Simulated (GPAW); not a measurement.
# P K ELNES/XANES of LiPF6 (R-3) from DFT

Aim: the near-edge shape at the P K edge of LiPF6 (R-3), and what the core hole does to it.

Calculated with GPAW 26.7.0; X-ray absorption from dipole matrix elements to empty bands, plane-wave PAW LDA.

Report form: the programs' logs are mostly left out.

### 1. The structure

Symmetry: R-3, No. 148, trigonal system. The conventional cell has a = 4.803 Å, b = 4.803 Å, c = 12.461 Å, α = 90.00°, β = 90.00°, γ = 120.00°. P has 6 F at 1.62 Å nearest. Nearest to F lie 1 P at 1.62 Å and 1 Li at 1.99 Å. Nearest to Li lie 6 F at 1.99 Å. Farther neighbours and most contacts between anions are not listed.

Coordinates:

```cif
data_structure
_symmetry_space_group_name_H-M 'R-3:H'
_symmetry_Int_Tables_number 148
_cell_length_a 4.8025
_cell_length_b 4.8025
_cell_length_c 12.4613
_cell_angle_alpha 90.000
_cell_angle_beta 90.000
_cell_angle_gamma 120.000
_cell_volume 248.91
loop_
_atom_site_label
_atom_site_type_symbol
_atom_site_symmetry_multiplicity
_atom_site_Wyckoff_symbol
_atom_site_fract_x
_atom_site_fract_y
_atom_site_fract_z
_atom_site_occupancy
P1 P 3 a 0.00000 0.00000 0.00000 1
F1 F 18 f 0.62453 0.03990 0.25854 1
Li1 Li 3 b 0.33333 0.66667 0.16667 1
```

### 2. Ground state of the crystal

A plain self-consistent run shows whether there is a gap, which decides the set-up of the core-hole run.

scf.py reads:

```python
import numpy as np
from ase import Atoms
from ase.parallel import parprint, paropen
from gpaw import GPAW, PW, FermiDirac, Mixer, MixerDif, setup_paths
from gpaw.test import gen
setup_paths.insert(0, '.')
gen('P', name='nch1s', xcname='LDA', corehole=(1, 0, 0), write_xml=True)
from gpaw.mpi import world
world.barrier()

atoms = Atoms('PF6Li',
    cell=[[2.40126302, 1.38636985, 4.15377473],
     [-2.40126302, 1.38636985, 4.15377473],
     [0, -2.7727397, 4.15377473]],
    scaled_positions=[[0, 0, 0],
     [0.32608429, 0.1169386, 0.7813682],
     [0.7813682, 0.32608429, 0.1169386],
     [0.1169386, 0.7813682, 0.32608429],
     [0.2186318, 0.67391571, 0.8830614],
     [0.8830614, 0.2186318, 0.67391571],
     [0.67391571, 0.8830614, 0.2186318],
     [0.5, 0.5, 0.5]],
    pbc=True)
atoms.calc = calc = GPAW(legacy_gpaw=True, mode=PW(500, force_complex_dtype=True), xc='LDA', setups={0: 'nch1s'},
    kpts={'size': (6, 6, 6), 'gamma': True}, occupations=FermiDirac(0.05),
    charge=0, mixer=Mixer(0.1, 5, 50), maxiter=150,
    convergence={'density': 0.0001, 'eigenstates': 1e-6}, txt='scf.txt')
energy = atoms.get_potential_energy() + calc.get_reference_energy()
ef = calc.get_fermi_level()
out = dict(energy=energy, fermi=ef, forces=atoms.get_forces().tolist())
parprint(f'all-electron energy {energy:.4f} eV, Fermi level {ef:.4f} eV')
ev = np.array([[calc.get_eigenvalues(k, s) for k in range(len(calc.get_ibz_k_points()))] for s in range(calc.get_number_of_spins())])
out['homo'], out['lumo'], out['counts'] = ev[ev < ef].max(), ev[ev > ef].min(), sorted(set((ev < ef).sum((0, 2)).tolist()))
out['filled'] = (ev[:, 0] < ef).sum(1).tolist()
import json
with paropen('out.json', 'w') as f:
    json.dump(out, f)
```

The run is started by

```
$ OMP_NUM_THREADS=1 mpirun -n 4 gpaw python scf.py
```

Elapsed: 27 s, on 4 MPI ranks of AMD EPYC 9R14 (Zen 4), shared host; peak memory 0.25 GiB.

The mesh shows a gap of 8.08 eV, so the hole is first treated in a charged cell, without the excited electron.

### 3. Spectrum without a core hole, P atom 1

Without a hole the spectrum is the empty density of states of the right symmetry on the absorber, weighted by matrix elements. It needs only the small cell and serves as the baseline. The data set with a hole of occupation 0 only carries the core orbital.

The absorber has 6 F at 1.62 Å (octahedral, site symmetry -3).

xas.py reads:

```python
import numpy as np
from ase import Atoms
from ase.parallel import parprint, paropen
from gpaw import GPAW, PW, FermiDirac, Mixer, MixerDif, setup_paths
from gpaw.test import gen
setup_paths.insert(0, '.')
gen('P', name='nch1s', xcname='LDA', corehole=(1, 0, 0), write_xml=True)
from gpaw.mpi import world
world.barrier()

atoms = Atoms('PF6Li',
    cell=[[2.40126302, 1.38636985, 4.15377473],
     [-2.40126302, 1.38636985, 4.15377473],
     [0, -2.7727397, 4.15377473]],
    scaled_positions=[[0, 0, 0],
     [0.32608429, 0.1169386, 0.7813682],
     [0.7813682, 0.32608429, 0.1169386],
     [0.1169386, 0.7813682, 0.32608429],
     [0.2186318, 0.67391571, 0.8830614],
     [0.8830614, 0.2186318, 0.67391571],
     [0.67391571, 0.8830614, 0.2186318],
     [0.5, 0.5, 0.5]],
    pbc=True)
atoms.calc = calc = GPAW(legacy_gpaw=True, mode=PW(500, force_complex_dtype=True), xc='LDA', setups={0: 'nch1s'},
    kpts={'size': (6, 6, 6), 'gamma': True}, occupations=FermiDirac(0.02),
    charge=0, mixer=Mixer(0.1, 5, 50), maxiter=150,
    convergence={'density': 0.0001, 'eigenstates': 1e-6}, txt='scf.txt')
energy = atoms.get_potential_energy() + calc.get_reference_energy()
ef = calc.get_fermi_level()
out = dict(energy=energy, fermi=ef, forces=atoms.get_forces().tolist())
parprint(f'all-electron energy {energy:.4f} eV, Fermi level {ef:.4f} eV')
ev = np.array([[calc.get_eigenvalues(k, s) for k in range(len(calc.get_ibz_k_points()))] for s in range(calc.get_number_of_spins())])
out['homo'], out['lumo'], out['counts'] = ev[ev < ef].max(), ev[ev > ef].min(), sorted(set((ev < ef).sum((0, 2)).tolist()))
out['filled'] = (ev[:, 0] < ef).sum(1).tolist()

from ase.units import Ha
from gpaw.xas import dipole_matrix_elements
nb = int(calc.get_number_of_electrons() / 2) + 53
top, nb = nb, nb + 8 + nb // 12
nscf = calc.fixed_density(kpts={'size': (6, 6, 6), 'gamma': True}, nbands=nb,
    convergence={'bands': top, 'eigenstates': 5e-3}, maxiter=60, txt='nscf.txt')
cell = atoms.cell.array
ops = [cell.T @ U.T @ np.linalg.inv(cell.T) for U in nscf.wfs.kd.symmetry.op_scc]
filled = [24]  # bands filled in the ground state, by spin
E = np.arange(-25, 34, 0.1)
fwhm = np.interp(E, [4, 25], [0.9, 3.5])
Y, X, zero, highest = 0, 0, 1e9, 1e9
for spin in range(nscf.get_number_of_spins()):
    wfs = nscf.wfs
    mine = wfs.bd.get_slice()  # this rank's bands
    A = dipole_matrix_elements(wfs.setups[0])
    eps = np.zeros((wfs.kd.nibzkpts, nb))
    d = np.zeros((3, A.shape[1], wfs.kd.nibzkpts, nb), complex)
    for kpt in wfs.kpt_u:
        if kpt.s == spin and 0 in kpt.P_ani:
            eps[kpt.k, mine] = kpt.eps_n * Ha
            d[:, :, kpt.k, mine] = (kpt.weight * wfs.nspins / 2) ** 0.5 * np.inner(A, kpt.P_ani[0])
    world.sum(eps)
    world.sum(d)
    T = np.einsum('amkn,bmkn->abkn', d, d.conj()).real
    T = sum(np.einsum('ai,ijkn,bj->abkn', R, T, R) for R in ops) / len(ops)
    empty = np.ones_like(eps, bool) & (np.arange(nb) >= filled[spin])
    zero, highest = min(zero, eps[empty].min()), min(highest, eps[:, top - 1].min())
    lines = [(eps, T, empty)] if spin == 0 else lines + [(eps, T, empty)]
for eps, T, empty in lines:
    f = np.einsum('aakn->akn', T).reshape(3, -1)
    x = eps.ravel() - zero
    w = np.interp(x, E, fwhm) / 2.35482
    g = np.exp(-0.5 * ((E[:, None] - x) / w) ** 2) / (w * (2 * np.pi) ** 0.5)
    Y = Y + (f * empty.ravel()) @ g.T
    X = X + (f * ~empty.ravel()) @ g.T
out.update(E=E.round(2).tolist(), xas=Y.tolist(), xes=X.tolist(), zero=zero, valid=highest - zero, nk=len(eps), nb=nb)
for i in range(0, len(E), 10):
    parprint(f'{E[i]:7.2f}', *(f'{v:10.3e}' for v in Y[:, i]))
import json
with paropen('out.json', 'w') as f:
    json.dump(out, f)
```

The run is started by

```
$ OMP_NUM_THREADS=1 mpirun -n 4 gpaw python xas.py
```

Elapsed: 64 s, on 4 MPI ranks; peak memory 0.46 GiB.

The P K spectrum, P atom 1, no core hole (energy from the lowest empty level; intensity scaled to a mean of 1 over the first 20 eV; polarised curves are means over the symmetry-equivalent atoms):

| E (eV) | isotropic | ε ⊥ c | ε ∥ c |
| --- | --- | --- | --- |
| -2.0 | 0.00 | 0.00 | 0.00 |
| -1.0 | 0.00 | 0.00 | 0.00 |
| 0.0 | 0.00 | 0.00 | 0.00 |
| 1.0 | 0.01 | 0.01 | 0.01 |
| 2.0 | 0.00 | 0.00 | 0.00 |
| 3.0 | 0.08 | 0.09 | 0.05 |
| 4.0 | 1.11 | 1.15 | 1.05 |
| 5.0 | 3.70 | 3.63 | 3.83 |
| 6.0 | 4.15 | 4.21 | 4.03 |
| 7.0 | 3.09 | 3.36 | 2.53 |
| 8.0 | 2.55 | 2.14 | 3.36 |
| 9.0 | 1.72 | 1.66 | 1.83 |
| 10.0 | 0.49 | 0.52 | 0.43 |
| 11.0 | 0.26 | 0.29 | 0.20 |
| 12.0 | 0.32 | 0.36 | 0.22 |
| 13.0 | 0.37 | 0.40 | 0.30 |
| 14.0 | 0.37 | 0.39 | 0.33 |
| 15.0 | 0.38 | 0.41 | 0.31 |
| 16.0 | 0.39 | 0.44 | 0.29 |
| 17.0 | 0.32 | 0.35 | 0.27 |
| 18.0 | 0.26 | 0.24 | 0.28 |
| 19.0 | 0.26 | 0.22 | 0.32 |
| 20.0 | 0.28 | 0.24 | 0.35 |
| 21.0 | 0.30 | 0.28 | 0.36 |
| 22.0 | 0.33 | 0.30 | 0.37 |
| 23.0 | 0.36 | 0.33 | 0.42 |
| 24.0 | 0.41 | 0.38 | 0.48 |
| 25.0 | 0.47 | 0.45 | 0.51 |
| 26.0 | 0.52 | 0.53 | 0.50 |
| 27.0 | 0.53 | 0.55 | 0.47 |
| 28.0 | 0.48 | 0.51 | 0.42 |
| 29.0 | 0.42 | 0.45 | 0.36 |
| 30.0 | 0.39 | 0.42 | 0.32 |

Main maxima below 24 eV (height): 5.6 eV (4.26) and 15.7 eV (0.39). A K edge sees empty p states on the absorber.

The same matrix elements for filled bands give the P K emission of P atom 1 (ground-state approximation; energy from the lowest empty level, largest value 1):

| E (eV) | emission |
| --- | --- |
| -24.00 | 0.00 |
| -23.25 | 0.00 |
| -22.50 | 0.00 |
| -21.75 | 0.00 |
| -21.00 | 0.00 |
| -20.25 | 0.00 |
| -19.50 | 0.00 |
| -18.75 | 0.00 |
| -18.00 | 0.00 |
| -17.25 | 0.00 |
| -16.50 | 0.00 |
| -15.75 | 0.00 |
| -15.00 | 0.00 |
| -14.25 | 0.23 |
| -13.50 | 0.99 |
| -12.75 | 0.18 |
| -12.00 | 0.01 |
| -11.25 | 0.01 |
| -10.50 | 0.00 |
| -9.75 | 0.01 |
| -9.00 | 0.02 |
| -8.25 | 0.01 |
| -7.50 | 0.00 |
| -6.75 | 0.00 |
| -6.00 | 0.00 |
| -5.25 | 0.00 |
| -4.50 | 0.00 |
| -3.75 | 0.00 |
| -3.00 | 0.00 |
| -2.25 | 0.00 |
| -1.50 | 0.00 |
| -0.75 | 0.00 |
| 0.00 | 0.00 |
| 0.75 | 0.00 |
| 1.50 | 0.00 |
| 2.25 | 0.00 |
| 3.00 | 0.00 |

Emission maxima: -13.6 eV (1.00).

### 4. Reference energy of the cell

The photon energy needs a difference of total energies, so the cell and mesh of the coming hole run are first run without a hole.

This run holds the same structure in another cell (a 4.994 → 4.803 Å, b 4.994 → 4.803 Å, α 57.5 → 118.7°, β 57.5 → 90.0°, γ 57.5 → 120.0°).

Changes to scf.py since step 2:

```diff
@@ -11,16 +11,16 @@
 atoms = Atoms('PF6Li',
-    cell=[[2.40126302, 1.38636985, 4.15377473],
-     [-2.40126302, 1.38636985, 4.15377473],
-     [0, -2.7727397, 4.15377473]],
+    cell=[[4.80252604, 0, 0],
+     [-2.40126302, -4.15910955, 0],
+     [0, 2.7727397, -4.15377473]],
     scaled_positions=[[0, 0, 0],
-     [0.32608429, 0.1169386, 0.7813682],
-     [0.7813682, 0.32608429, 0.1169386],
-     [0.1169386, 0.7813682, 0.32608429],
-     [0.2186318, 0.67391571, 0.8830614],
-     [0.8830614, 0.2186318, 0.67391571],
-     [0.67391571, 0.8830614, 0.2186318],
-     [0.5, 0.5, 0.5]],
+     [0.8830614, 0.55697711, 0.77560891],
+     [0.67391571, 0.89254751, 0.77560891],
+     [0.2186318, 0.1016932, 0.77560891],
+     [0.32608429, 0.10745249, 0.22439109],
+     [0.7813682, 0.8983068, 0.22439109],
+     [0.1169386, 0.44302289, 0.22439109],
+     [0.5, 0, 0.5]],
     pbc=True)
 atoms.calc = calc = GPAW(legacy_gpaw=True, mode=PW(500, force_complex_dtype=True), xc='LDA', setups={0: 'nch1s'},
-    kpts={'size': (6, 6, 6), 'gamma': True}, occupations=FermiDirac(0.05),
+    kpts={'size': (5, 5, 5), 'gamma': True}, occupations=FermiDirac(0.02),
     charge=0, mixer=Mixer(0.1, 5, 50), maxiter=150,
```

The run is started by

```
$ OMP_NUM_THREADS=1 mpirun -n 4 gpaw python scf.py
```

Run time: 14 s. Hardware: 4 MPI ranks; peak memory 0.23 GiB; 52 s of CPU time.

Reference energy: -25709.334 eV with the cores included.

### 5. Spectrum with FCH, P atom 1

The holes are 4.8 Å apart. In GPAW the data set carries the hole's charge, so charge=0 means a charged cell and charge=-1 a neutral one. The excited electron is left out and a uniform background balances the charge. After the field has converged, empty bands are computed with the density fixed and the dipole matrix elements are summed.

Changes to xas.py since step 3:

```diff
@@ -6,3 +6,3 @@
 setup_paths.insert(0, '.')
-gen('P', name='nch1s', xcname='LDA', corehole=(1, 0, 0), write_xml=True)
+gen('P', name='fch1s', xcname='LDA', corehole=(1, 0, 1), write_xml=True)
 from gpaw.mpi import world
@@ -11,16 +11,16 @@
 atoms = Atoms('PF6Li',
-    cell=[[2.40126302, 1.38636985, 4.15377473],
-     [-2.40126302, 1.38636985, 4.15377473],
-     [0, -2.7727397, 4.15377473]],
+    cell=[[4.80252604, 0, 0],
+     [-2.40126302, -4.15910955, 0],
+     [0, 2.7727397, -4.15377473]],
     scaled_positions=[[0, 0, 0],
-     [0.32608429, 0.1169386, 0.7813682],
-     [0.7813682, 0.32608429, 0.1169386],
-     [0.1169386, 0.7813682, 0.32608429],
-     [0.2186318, 0.67391571, 0.8830614],
-     [0.8830614, 0.2186318, 0.67391571],
-     [0.67391571, 0.8830614, 0.2186318],
-     [0.5, 0.5, 0.5]],
+     [0.8830614, 0.55697711, 0.77560891],
+     [0.67391571, 0.89254751, 0.77560891],
+     [0.2186318, 0.1016932, 0.77560891],
+     [0.32608429, 0.10745249, 0.22439109],
+     [0.7813682, 0.8983068, 0.22439109],
+     [0.1169386, 0.44302289, 0.22439109],
+     [0.5, 0, 0.5]],
     pbc=True)
-atoms.calc = calc = GPAW(legacy_gpaw=True, mode=PW(500, force_complex_dtype=True), xc='LDA', setups={0: 'nch1s'},
-    kpts={'size': (6, 6, 6), 'gamma': True}, occupations=FermiDirac(0.02),
+atoms.calc = calc = GPAW(legacy_gpaw=True, mode=PW(500, force_complex_dtype=True), xc='LDA', setups={0: 'fch1s'},
+    kpts={'size': (5, 5, 5), 'gamma': True}, occupations=FermiDirac(0.02),
     charge=0, mixer=Mixer(0.1, 5, 50), maxiter=150,
@@ -39,3 +39,3 @@
 top, nb = nb, nb + 8 + nb // 12
-nscf = calc.fixed_density(kpts={'size': (6, 6, 6), 'gamma': True}, nbands=nb,
+nscf = calc.fixed_density(kpts={'size': (7, 7, 7), 'gamma': True}, nbands=nb,
     convergence={'bands': top, 'eigenstates': 5e-3}, maxiter=60, txt='nscf.txt')
@@ -44,3 +44,3 @@
 filled = [24]  # bands filled in the ground state, by spin
-E = np.arange(-25, 34, 0.1)
+E = np.arange(-6, 34, 0.1)
 fwhm = np.interp(E, [4, 25], [0.9, 3.5])
```

The run is started by

```
$ OMP_NUM_THREADS=1 mpirun -n 4 gpaw python xas.py
```

Run time: 57 s. Hardware: 4 MPI ranks; peak memory 0.49 GiB.

The P K spectrum, P atom 1, full core hole (charged cell) (energy from the lowest empty level; intensity scaled to a mean of 1 over the first 20 eV; polarised curves are means over the symmetry-equivalent atoms):

| E (eV) | isotropic | ε ⊥ c | ε ∥ c |
| --- | --- | --- | --- |
| -2.0 | 0.00 | 0.00 | 0.00 |
| -1.5 | 0.00 | 0.00 | 0.00 |
| -1.0 | 0.00 | 0.00 | 0.00 |
| -0.5 | 0.00 | 0.00 | 0.00 |
| 0.0 | 0.00 | 0.00 | 0.00 |
| 0.5 | 0.00 | 0.00 | 0.00 |
| 1.0 | 0.00 | 0.00 | 0.00 |
| 1.5 | 0.00 | 0.00 | 0.00 |
| 2.0 | 0.00 | 0.00 | 0.00 |
| 2.5 | 0.00 | 0.00 | 0.00 |
| 3.0 | 0.03 | 0.03 | 0.02 |
| 3.5 | 0.86 | 0.94 | 0.70 |
| 4.0 | 6.50 | 6.75 | 5.99 |
| 4.5 | 13.77 | 13.58 | 14.14 |
| 5.0 | 9.55 | 9.30 | 10.04 |
| 5.5 | 2.30 | 2.32 | 2.26 |
| 6.0 | 0.30 | 0.34 | 0.23 |
| 6.5 | 0.23 | 0.28 | 0.14 |
| 7.0 | 0.30 | 0.35 | 0.20 |
| 7.5 | 0.34 | 0.37 | 0.27 |
| 8.0 | 0.36 | 0.36 | 0.35 |
| 8.5 | 0.33 | 0.30 | 0.39 |
| 9.0 | 0.32 | 0.26 | 0.43 |
| 9.5 | 0.36 | 0.30 | 0.49 |
| 10.0 | 0.41 | 0.36 | 0.50 |
| 10.5 | 0.38 | 0.37 | 0.41 |
| 11.0 | 0.29 | 0.31 | 0.26 |
| 11.5 | 0.19 | 0.21 | 0.14 |
| 12.0 | 0.12 | 0.13 | 0.08 |
| 12.5 | 0.08 | 0.09 | 0.07 |
| 13.0 | 0.09 | 0.09 | 0.07 |
| 13.5 | 0.11 | 0.12 | 0.09 |
| 14.0 | 0.14 | 0.15 | 0.12 |
| 14.5 | 0.17 | 0.18 | 0.14 |
| 15.0 | 0.19 | 0.20 | 0.16 |
| 15.5 | 0.20 | 0.21 | 0.17 |
| 16.0 | 0.20 | 0.22 | 0.18 |
| 16.5 | 0.21 | 0.23 | 0.19 |
| 17.0 | 0.22 | 0.24 | 0.19 |
| 17.5 | 0.24 | 0.26 | 0.20 |
| 18.0 | 0.25 | 0.27 | 0.19 |
| 18.5 | 0.25 | 0.28 | 0.19 |
| 19.0 | 0.23 | 0.26 | 0.18 |
| 19.5 | 0.21 | 0.23 | 0.18 |
| 20.0 | 0.20 | 0.20 | 0.19 |
| 20.5 | 0.19 | 0.18 | 0.21 |
| 21.0 | 0.19 | 0.17 | 0.23 |
| 21.5 | 0.20 | 0.17 | 0.26 |
| 22.0 | 0.22 | 0.19 | 0.28 |
| 22.5 | 0.23 | 0.20 | 0.30 |
| 23.0 | 0.25 | 0.21 | 0.31 |
| 23.5 | 0.26 | 0.23 | 0.33 |
| 24.0 | 0.28 | 0.25 | 0.35 |
| 24.5 | 0.30 | 0.27 | 0.37 |
| 25.0 | 0.32 | 0.29 | 0.40 |
| 25.5 | 0.35 | 0.31 | 0.42 |
| 26.0 | 0.37 | 0.34 | 0.43 |
| 26.5 | 0.39 | 0.38 | 0.43 |
| 27.0 | 0.42 | 0.42 | 0.42 |
| 27.5 | 0.44 | 0.45 | 0.41 |
| 28.0 | 0.45 | 0.48 | 0.40 |
| 28.5 | 0.45 | 0.49 | 0.38 |
| 29.0 | 0.45 | 0.49 | 0.37 |
| 29.5 | 0.43 | 0.47 | 0.35 |
| 30.0 | 0.40 | 0.43 | 0.33 |
| 30.5 | 0.37 | 0.40 | 0.31 |
| 31.0 | 0.34 | 0.37 | 0.30 |
| 31.5 | 0.32 | 0.35 | 0.28 |
| 32.0 | 0.31 | 0.33 | 0.27 |

Main maxima below 24 eV (height): 4.6 eV (13.94). 

The hole costs E(hole) − E(ground) = 2150.77 eV, and the lowest empty level of the hole cell on the spectrum's mesh lies at 4.36 eV, which puts the zero at 2155.13 eV. One term is added: -15.84 eV, since the hole is spin-paired here and a spin-polarised one costs that much less in the free atom (computed apart). The photon energy is then 2139.29 eV. The functional and the charged cell's background leave an error in such absolute values: in the free atom LDA prices this hole 8.5 eV below PBE (computed apart), and PBE is itself good to a few eV.

### 6. Excitation energy, P atom 1

With the excited electron kept in the cell the system stays neutral, and the energy difference is an excitation energy by itself. In a small cell that electron takes up a good share of the lowest empty band, or all of one, which shifts the value from the true onset.

Changed against the first core-hole run: core hole to XCH, with the smearing that suits a partly filled band.

Changes to scf.py since step 4:

```diff
@@ -6,3 +6,3 @@
 setup_paths.insert(0, '.')
-gen('P', name='nch1s', xcname='LDA', corehole=(1, 0, 0), write_xml=True)
+gen('P', name='fch1s', xcname='LDA', corehole=(1, 0, 1), write_xml=True)
 from gpaw.mpi import world
@@ -23,5 +23,5 @@
     pbc=True)
-atoms.calc = calc = GPAW(legacy_gpaw=True, mode=PW(500, force_complex_dtype=True), xc='LDA', setups={0: 'nch1s'},
-    kpts={'size': (5, 5, 5), 'gamma': True}, occupations=FermiDirac(0.02),
-    charge=0, mixer=Mixer(0.1, 5, 50), maxiter=150,
+atoms.calc = calc = GPAW(legacy_gpaw=True, mode=PW(500, force_complex_dtype=True), xc='LDA', setups={0: 'fch1s'},
+    kpts={'size': (5, 5, 5), 'gamma': True}, occupations=FermiDirac(0.04),
+    charge=-1, mixer=Mixer(0.1, 5, 50), maxiter=150,
     convergence={'density': 0.0001, 'eigenstates': 1e-6}, txt='scf.txt')
```

The run is started by

```
$ OMP_NUM_THREADS=1 mpirun -n 4 gpaw python scf.py
```

Run time: 14 s. Hardware: 4 MPI ranks; peak memory 0.23 GiB; 52 s of CPU time.

The total-energy difference is 2155.98 eV. With the free-atom term of -15.84 eV for this edge, the photon energy is 2140.14 eV.

(Continued in part 2 of 2.)

[Logs are printed without paths, hosts, clocks, repeated set-up lines and the standing remarks that a program may print on its own settings, such as how far it seeks lower states.]

[Hosts, paths, dates, database ids (printed as entryN), source tags and the programs' standing remarks are cut or masked in the printed files.]

[Lists of maxima count a maximum above −3 eV only where it reaches 4 % of the highest in the window and stands out from its surroundings by 2 % of it (1.5 % where it reaches 55 %); shoulders and weaker maxima are passed over, and of the rest the first, up to two pre-edge ones and the few strongest are named.]
